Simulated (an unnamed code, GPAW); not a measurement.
# MoSeS (model structure): what the settings do to the optical spectrum, part 2 of 2

How far do the settings move the optical read-outs of MoSeS (model structure)? The structure is a model built here, which may or may not match a known phase. The cell is first relaxed with the unnamed code.

GPAW 26.7.0; DFT, RPBE, plane-wave PAW (GPAW data sets), scalar-relativistic, RPA, optical limit.

So far. Step 6 (Broadening, 0.5 eV): The static polarisability goes from 6.64 to 6.50 Å and the strongest peak, at 2.90 eV before, now lies at 3.52 eV (another peak of like height takes the lead).

### Step 9. Local-field cutoff, 20 eV (continued)

The runs together. Im polarisability per area against photon energy; read off at these points:

```
photon energy (eV)  base run (Å)  local-field cutoff, 20 eV (Å)
               0.0             0                              0
               0.5        3.5e-4                         3.5e-4
               1.0        7.3e-4                         7.3e-4
               1.5       0.00120                        0.00122
               2.0       0.00202                        0.00208
               2.5       0.00490                        0.00501
               3.0       0.00948                        0.00997
               3.5        0.0122                         0.0130
               4.0        0.0171                         0.0188
               4.5        0.0201                         0.0204
               5.0        0.0205                         0.0201
               5.5        0.0329                         0.0324
               6.0        0.0439                         0.0433
               6.5        0.0527                         0.0524
               7.0        0.0560                         0.0566
               7.5        0.0649                         0.0647
               8.0        0.0774                         0.0793
               8.5         0.106                          0.105
               9.0        0.0872                         0.0838
               9.5        0.0830                         0.0813
              10.0         0.101                         0.0932
              10.5         0.103                         0.0964
              11.0         0.113                          0.107
              11.5         0.121                          0.114
              12.0         0.121                          0.114
              12.5         0.133                          0.123
              13.0         0.143                          0.129
              13.5         0.156                          0.141
              14.0         0.163                          0.151
              14.5         0.179                          0.168
```

### Step 10. Scissors of 1.5 eV

A scissors shift moves all empty bands up rigidly, as a cheap stand-in for the quasiparticle correction.

Contents of df.py:

```python
from gpaw.response.df import DielectricFunction

df = DielectricFunction('full.gpw', frequencies={'type': 'nonlinear', 'domega0': 0.03, 'omega2': 8},
                        ecut=80,
                        eta=0.2,
                        nbands=46,
                        truncation='2D',
                        eshift=1.5,
                        txt='df.txt')
for direction in ['x']:
    df.get_polarizability(xc='RPA', direction=direction, filename=f'df_{direction}.csv')
```

Run with:

```sh
$ OMP_NUM_THREADS=1 python df.py
```

This step gave:

| Item | Value |
| --- | --- |
| static polarisability along x | 4.698 Å |
| strongest absorbance peak | 4.392 eV |
| peak absorbance | 23.74 % |

The runs together. Absorbance of the free sheet against photon energy; read off at these points:

```
photon energy (eV)  base run (%)  scissors of 1.5 eV (%)
              0.00             0                       0
              0.50        0.0513                  0.0127
              1.00         0.292                  0.0553
              1.50          1.76                   0.146
              2.00          4.40                   0.337
              2.50          11.9                   0.848
              2.90          17.0                    2.58
              3.00          16.4                    3.57
              3.50          15.1                    7.54
              4.00          14.1                    17.8
              4.38          12.3                    23.7
              4.50          12.0                    22.8
              5.00          11.4                    20.3
              5.50          11.2                    18.4
              5.92          12.4                    15.8
              6.00          12.3                    15.5
              6.50          9.28                    14.3
              7.00          8.13                    13.9
              7.50          5.92                    14.9
              8.00          5.39                    11.2
              8.50          6.98                    9.76
              9.00          7.52                    7.11
              9.50          8.77                    6.40
             10.00          11.3                    8.17
             10.17          11.6                    8.27
             10.50          11.0                    8.71
             11.00          10.7                    10.1
             11.50          10.4                    12.8
             11.63          10.0                    13.2
             12.00          8.65                    12.5
             12.50          8.85                    12.1
             13.00          8.45                    11.7
             13.50          6.95                    9.68
             14.00          7.14                    9.84
             14.50          6.37                    9.39
```

The static polarisability goes from 6.64 to 4.70 Å and the strongest peak goes from 2.90 to 4.39 eV.

### Step 11. Runs side by side

Missteps, static runs and runs along another axis are left out of this table.

The runs compared:

```
no.                       run  static polarisability along x (Å)  strongest absorbance peak (eV)
  1  dielectric function, RPA                              6.644                           2.900
  2        broadening, 0.5 eV                              6.495                           3.521
  3               fewer bands                              6.475                           2.904
  4        scissors of 1.5 eV                              4.698                           4.392
```

### Step 12. Results

```json
{"static polarisability along x": "6.64 Å", "strongest absorbance peak": "2.90 eV", "peak absorbance": "17.0 %"}
```

What this shows: The static polarisability, missteps apart, moves most in “scissors of 1.5 eV” (-29 %), “fewer bands” (-3 %) and “broadening, 0.5 eV” (-2 %). In the base run the highest peak of the absorbance is 17.0 % of normally incident light, at 2.90 eV (E ∥ x, up to 15 eV). Across the runs of step 11 the static polarisability along x runs from 4.70 Å (scissors of 1.5 eV) to 6.64 Å (dielectric function, RPA). Excitons and phonon-assisted transitions are missing; RPBE gaps are as a rule too small, which pulls the onset down and the polarisability up. The sum runs over mesh points, so small or evenly spaced maxima can still be ripples of the mesh. GPAW gives the polarisability directly, with the Coulomb interaction cut off across the sheet. In this version of GPAW the matrix elements of the optical limit are incomplete, which can lower ε − 1 by up to a tenth where first-row anions or d states rule, and shift it by more in d metals.

[Machine, clock and banner lines and Python warnings are left out of the logs.]

[Logs are printed without paths, hosts, clocks, repeated set-up lines and the standing remarks that a program may print on its own settings, such as how far it seeks lower states.]

[Hosts, paths, dates, database ids (printed as entryN), source tags and the programs' standing remarks are cut or masked in the printed files.]
